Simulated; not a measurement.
# The vacancy V_K in K2TiF6 (P-3m1) at charge −1, part 2 of 2

Aim: the structure, spin and electronic states of V_K in K2TiF6 (P-3m1) with charge −1. The model is a cell of 54 host atoms with 1 K taken out.

Plane-wave PAW DFT, PBEsol; relaxation and single points of a defect supercell at fixed charge in a uniform background.

So far: The structure; Geometry, PBEsol.

## 3. Single point on the relaxed structure

Level of this step: plane-wave PAW DFT, PBEsol; single point of a charged defect supercell on the structure relaxed with PBEsol.

The relaxed structure is kept and the sampling changed to a 2×2×2 shifted mesh. This run also reports how far each state near the gap is spread.

The sampling is now a 2×2×2 shifted mesh.

Contents of qm1.point/input.yaml:

```yaml
crystal:
  checkpoint: "../qm1.relax.run"
  host: checkpoint
total_charge: -1
basis:
  ecutwfc: 420
  xc_grid: 2
hamiltonian:
  xc: pbesol
kpoints:
  mp_grid: { grid: [2, 2, 2], shift: [0.5, 0.5, 0.5] }
scf:
  occupations: { method: fermi_dirac, width: 0.01 }
  max_iter: 100
output:
  forces: true
  eigenvalues: true
  charged_corrections:
    epsilon: [2.35, 2.35, 2.3]
    static_epsilon: [9.46, 9.46, 10.69]
    defect_position: [0.666667, 0.666667, 0.650094]
  eigenstates: { localisation: true }
  populations: true
  band_densities: [{ bands: [v1, v1] }, { bands: [c1, c1] }]
  write_density: true
  write_potential: true
  volumetric_format: npy
checkpoint:
  read: "../qm1.relax.run"
  write: "../qm1.point.run"
  compress: false
  write_wavefunctions: false
  write_every: 100000
```

The run is started by

```bash
dft run input.yaml --threads 4 --pin off --max-ram 7536MiB --backend cpu --events-out ev --progress --plain --runs-dir out
```

Numbers of over 12 decimals in the logs are rounded to 6 here.

Output:

```text
[...]
crystal.checkpoint: the structure is that of <dir>, a `relax` run, at its step 4: its result, under pbesol at a charge of -1 e; 53 atoms read, 0 with a starting moment; crystal.structure_sha256 for this input is
[...]
Crystal: 53 atoms, lattice volume = 785.695 Å³
Basis set: ecut = 420 eV, 15427 PW (Γ), exchange–correlation on 144×144×128 points (8 copies of the dense FFT grid, shifted against one another)
Bands: 265, of which v1, the nominal top of the filled ones, is band 212 counted from 1 (211 counted from 0)
Symmetry: 1 space group operations
[...]
k-points: 4 of 8 (time reversal used)
[...]
Stability of the state it starts from, as read at its close in the unpolarized treatment: not read negative (Ritz values of 1 − χ₀K, real part plus size of imaginary part, from 1.0 to 1.2, by its mixing steps under no symmetry)
[...]
iter 1 solved again at ethr=2.60e-8 eV; its pass at ethr=3.10e-3 eV (dr2=1.10e-4 eV) is discarded
[...]
SCF iter   4: F=-60403.554418 eV  HF=-60403.554418 eV  |F-HF|=8.62e-9  |Δ(HF+E_count)|=   7.11e-8  Δρ=1.93e-6  dr2=2.55e-8  ethr=2.36e-11  ⟨swp⟩=8.0  Hψ=5917  notcnv=0
SCF 1 converged in 4 iterations: F = -60403.554418 eV  dr2 = 2.55e-8
[...]
WARN: The input density's exchange-correlation potential varies sharply where the density is thin. Do not read a vacuum level from v_tot or v_xc, or from such a field of the output density. [...]
SCF converged after 4 iterations
Free energy (F): -60403.554418 eV
[...]
Internal energy: -60403.554418 eV  (E = F + TS)
E sigma→0 (E₀):  -60403.554418 eV
Fermi energy:    3.775059 eV
[...]
--- Forces (eV/Å), atoms counted from 1 ---
  atom   1  K     -0.00022702    -0.00007678    -0.00163120
  atom   2  K     -0.00100279     0.00059392    -0.00108020
  [... 12 atoms left out ...]
  atom  15  F      0.00200976    -0.00108997    -0.00155473
  [... 21 atoms left out ...]
  atom  37  F      0.00084296     0.00070497    -0.00196014
  [... 3 atoms left out ...]
  atom  41  F     -0.00069425    -0.00026042    -0.00084138
  [... 2 atoms left out ...]
  atom  44  F     -0.00039526    -0.00144386    -0.00200476
  [... 1 atom left out ...]
  atom  46  F      0.00202551     0.00059816     0.00265731
  atom  47  F     -0.00188697     0.00033867     0.00207669
  [... 1 atom left out ...]
  atom  49  F     -0.00170614     0.00138390     0.00122467
  atom  50  F      0.00060457    -0.00179700     0.00185412
  atom  51  F     -0.00189731    -0.00166981     0.00171323
  atom  52  F      0.00173529     0.00133426     0.00228506
  [... 1 atom left out ...]
  max |Σ_I F_I| component: 2.52e-5 eV/Å
[...]
F Makov-Payne    = n/a  (the rows are of the electrons' constant alone; dft place-levels tells what screens the charge)
[...]
--- Band table (eV) ---
[...]
[... further k-points left out ...]
--- Löwdin populations: 53 sites ---
  site symbol       q [e]
     0      K      8.1809
     1      K      8.1808
  [... 12 atoms left out ...]
    14      F      7.4830
  [... 21 atoms left out ...]
    36      F      7.4876
  [... 3 atoms left out ...]
    40      F      7.4874
  [... 2 atoms left out ...]
    43      F      7.4875
  [... 1 atom left out ...]
    45      F      7.4879
    46      F      7.4877
  [... 1 atom left out ...]
    48      F      7.4876
    49      F      7.4878
    50      F      7.4877
    51      F      7.4877
  [... 1 atom left out ...]
  spilling = 0.003029 (of n_electrons = 424.000000)
--- Band densities, each state counted as filled ---
  window                                       electrons  max residual (eV)  cut levels
  bands: [v1, v1]                               2.000000            7.7e-10           1
  bands: [c1, c1]                               2.000000             1.4e-4           0
```

Wall time 1.8 min (4 threads of Arm Neoverse N1, shared host); peak memory 3.7 GiB.

In the SCF lines HF is the Harris–Foulkes energy and dr2 the Hartree energy of the density residual, in eV; the loop may stop once dr2 is under the threshold and the program's other checks hold. Hψ counts applications of the Hamiltonian.

Under PBEsol at a 2×2×2 shifted mesh the largest force component on this structure is 0.01 eV/Å.

From eigenstates.tsv, first k-point; energies on the run's zero. The participation number counts the atoms that a state is spread over, of 53; bands count from 0.

| spin | band | energy (eV) | occupation | participation | largest share on | share |
| --- | --- | --- | --- | --- | --- | --- |
| both | 206 | 1.183 | 2.00 | 24.6 | F21 | 0.06 |
| both | 207 | 1.210 | 2.00 | 25.3 | F19 | 0.07 |
| both | 208 | 1.218 | 2.00 | 26.4 | F27 | 0.06 |
| both | 209 | 1.257 | 2.00 | 19.8 | F16 | 0.11 |
| both | 210 | 1.274 | 2.00 | 20.3 | F45 | 0.10 |
| both | 211 | 1.275 | 2.00 | 19.7 | F12 | 0.08 |
| both | 212 | 6.281 | 0.00 | 5.4 | Ti7 | 0.29 |
| both | 213 | 6.285 | 0.00 | 5.3 | Ti8 | 0.26 |
| both | 214 | 6.290 | 0.00 | 5.2 | Ti8 | 0.28 |
| both | 215 | 6.316 | 0.00 | 9.7 | Ti7 | 0.15 |
| both | 216 | 6.325 | 0.00 | 8.0 | Ti34 | 0.20 |

Under PBEsol at the first k-point of a 2×2×2 shifted mesh, the highest filled state is spread over 20 of 53 atoms, and the lowest empty one, 5.01 eV above it, is spread over 5 of 53 atoms.

Löwdin populations of the atoms near the centre, and their excess over far atoms of the same element, which can also hold differences between inequivalent host sites (the log counts sites from 0):

| atom | distance from the centre (Å) | electrons | excess |
| --- | --- | --- | --- |
| F37 | 2.88 | 7.488 | -0.017 |
| F44 | 2.88 | 7.488 | -0.017 |
| F41 | 2.89 | 7.487 | -0.017 |
| F52 | 2.98 | 7.488 | -0.017 |
| F49 | 2.98 | 7.488 | -0.017 |
| F46 | 2.98 | 7.488 | -0.016 |
| F50 | 2.98 | 7.488 | -0.016 |
| F47 | 2.98 | 7.488 | -0.017 |

Smooth density of the highest filled band in the ac plane at fractional y = 0.667, through the centre, with atoms of K and Ti and F within 0.45 Å of it.

Values in units of 1e-2 Å⁻³, 13 rows by 16 columns, each cell a mean:
```
0.0 0.0 0.0 0.0 0.0 0.0 0.0 0.5 0.7 0.0 0.0 0.0 0.0 0.0 0.0 0.0
0.0 0.0 0.0 0.0 0.0 0.0 0.1 1.3 0.6 0.0 0.0 0.0 0.0 0.0 0.0 0.0
0.0 0.0 0.0 0.0 0.0 0.0 0.0 0.2 0.1 0.0 0.0 0.0 0.0 0.0 0.0 0.0
0.0 0.0 0.4 0.7 0.1 0.0 0.0 0.0 0.0 0.0 0.0 0.0 0.0 0.0 0.0 0.0
0.0 0.2 5.1 8.4 0.5 0.0 0.0 0.0 0.0 0.0 0.0 0.0 0.0 0.0 0.0 0.0
0.0 0.8 9.1 2.1 0.1 0.0 0.0 0.0 0.0 0.0 0.0 0.0 0.0 0.0 0.0 0.0
0.0 0.1 0.4 0.1 0.0 0.0 0.0 0.2 0.4 0.1 0.0 0.0 0.0 0.0 0.0 0.0
0.0 0.0 0.0 0.0 0.0 0.0 0.2 3.5 5.8 0.3 0.0 0.0 0.0 0.0 0.0 0.0
0.0 0.0 0.0 0.0 0.0 0.0 0.6 6.2 0.7 0.1 0.0 0.0 0.0 0.0 0.0 0.0
0.0 0.0 0.0 0.0 0.0 0.0 0.1 0.2 0.1 0.0 0.0 0.0 0.0 0.0 0.0 0.0
0.0 0.0 0.2 0.5 0.0 0.0 0.0 0.0 0.0 0.0 0.0 0.0 0.0 0.0 0.0 0.0
0.0 0.1 1.4 0.8 0.0 0.0 0.0 0.0 0.0 0.0 0.0 0.0 0.0 0.0 0.0 0.0
0.0 0.0 0.2 0.1 0.0 0.0 0.0 0.0 0.0 0.0 0.0 0.0 0.0 0.0 0.0 0.0
```
Columns run along a (9.9 Å), rows up along c (9.3 Å). Atoms in or near the plane, at fractional coordinates: K at (0.00, 0.36), K at (0.67, 0.15), Ti at (0.33, 0.00), F at (0.48, 0.38), F at (0.17, 0.12), K at (0.98, 0.83), Ti at (0.33, 0.50), F at (0.49, 0.89), F at (0.17, 0.61).

Smooth density of the lowest empty band in the ac plane at fractional y = 0.667, through the centre, with atoms of K and Ti and F within 0.45 Å of it.

Ten steps, logarithmic in the rise over the least value, from '0' (0.00 Å⁻³) to '9' (0.45 Å⁻³), each cell a mean:
```
0000000289720000000000000000
0000000478610121000000000000
0000000245310320000000000000
0000000012100210000000000000
0000000000000000000000000000
0000000000000000000000000000
0000000000000000000000000000
0000000000000000000000000000
0000010001000000000000000000
0000100024200000000000000000
0000000035300000000000000000
0000001245431000000000000000
0000000245420000000000000000
0000000035300010000000000000
0000000012100110000000000000
0000000000000100000000000000
0000000000000000000000000000
0000000000000000000000000000
0000000000000000000000000000
0000110011100000000000000000
0000230134310000000000000000
0001320257630000000000000000
0000100179730000000000000000
0000001489830000000000000000
```
Columns run along a (9.9 Å), rows up along c (9.3 Å). Atoms in or near the plane, at fractional coordinates: K at (0.00, 0.36), K at (0.67, 0.15), Ti at (0.33, 0.00), F at (0.48, 0.38), F at (0.17, 0.12), K at (0.98, 0.83), Ti at (0.33, 0.50), F at (0.49, 0.89), F at (0.17, 0.61).

Valence density in the ac plane at fractional y = 0.667, through the centre, with atoms of K and Ti and F within 0.45 Å of it. It is the smooth field of the valence electrons, not physical close to the nuclei.

Ten steps, logarithmic in the rise over the least value, from '_' (0 e/Å³) to '@' (11 e/Å³), each cell a mean:
```
..________..::++%%@@%%++==++++--..__________________....
==--..____....--++**++==##@@%%**::________________::====
##++::______....::::::==##@@@@**--______________..==**##
##**--..____..........--++####++::______________::++####
##**--..______________..::----::..______________::++####
++==::____________________....__________________..--++**
::......::::....__________________________________..::--
____::==****==::..______________________________________
__..--**@@@@##==::........______________________________
__..--**@@@@##==--==--::..______________________________
____::==**##++++##%%##==....____________________________
____..::------**%%@@@@**::....__________________________
--::........::++%%@@%%**======::..__________________::--
**++--..__....--++****++**%%##++::________________::==**
####==::__....::::::::==%%@@@@**--______________..--**##
####++::____..........--**%%%%++::______________..==**##
##**==..______________::--++==--..______________..--++**
==--::..________________..........::----::..______..--==
........::::::..______________..::++****==::________....
____::==****==::..____________..==**####**==..__________
__..--**@@@@##==::........____::==######**==..__________
__..--**@@@@##======--::....__..--**####++--..__________
____::==****++++##%%##==::..____..--====--..____________
______..::----**@@@@@@**--::::............______________
```
Columns run along a (9.9 Å), rows up along c (9.3 Å). Atoms in or near the plane, at fractional coordinates: K at (0.00, 0.36), K at (0.67, 0.15), Ti at (0.33, 0.00), F at (0.48, 0.38), F at (0.17, 0.12), K at (0.98, 0.83), Ti at (0.33, 0.50), F at (0.49, 0.89), F at (0.17, 0.61).

From the caveats of place-levels on the PBEsol run of this state at a 2×2×2 shifted mesh, each cut to its opening words:

- charge −1: it parts from the run at its places by a charge that spreads by about 3.5 Å along one vector (1.5 Å or more is wide), by its potential at epsilon [2.35, 2.35, [...]
- charge −1: its displacements don't fall off away from the defect: farther atoms stand 0.063 Å off the host's places

## 4. What came out

```json
{
  "charge": "−1",
  "total moment": "none, the run has no spin polarisation",
  "energy gained in the first finished relaxation of this state as set up": "0.78 eV, from the randomly displaced start",
  "largest displacement from the ideal sites": "0.26 Å",
  "atoms nearest to the centre": "F 2.88, F 2.88, F 2.89, F 2.98, F 2.98, F 2.98, F 2.98, F 2.98, F 2.99 Å",
  "highest filled state at the first k-point": "spread over 20 of 53 atoms",
  "lowest empty state at the first k-point": "5.01 eV above it, spread over 5 of 53 atoms"
}
```

What this shows: At charge −1 the cell relaxes by 0.78 eV from its start (a figure that depends in part on that start) in its first finished relaxation; after the last one (PBEsol) atoms stand up to 0.26 Å from the ideal sites; at the first k-point the highest filled state is spread over 20 of 53 atoms and the lowest empty one lies 5.01 eV above it. place-levels (PBEsol) holds charge −1 at 0 μB, and puts (0/−1) at 0.17 eV above the valence top, with a gap of 5.01 eV. The energy fell by 0.776 eV from the randomly displaced start; against the sites as typed, K30 ends farthest off, by 0.26 Å. Against a neutral run at the same places, place-levels reads the difference in charge as wide (3.52 Å where it is widest against the cell, wide from 1.48 Å); the carrier so read can be that of either run. What this leaves open: PBEsol makes the gap too small and tends to spread out bound carriers.

[Logs are printed without paths, hosts, clocks, repeated set-up lines and the standing remarks that a program may print on its own settings, such as how far it seeks lower states.]

[Hosts, paths, dates, database ids (printed as entryN), source tags and the programs' standing remarks are cut or masked in the printed files.]

[A defect's name tells the site on which it was built; relaxed atoms can leave that site.]

[For some hosts the program warned that the k-mesh of the response run may be too coarse for force constants and the static dielectric constant; such warnings are not shown here.]
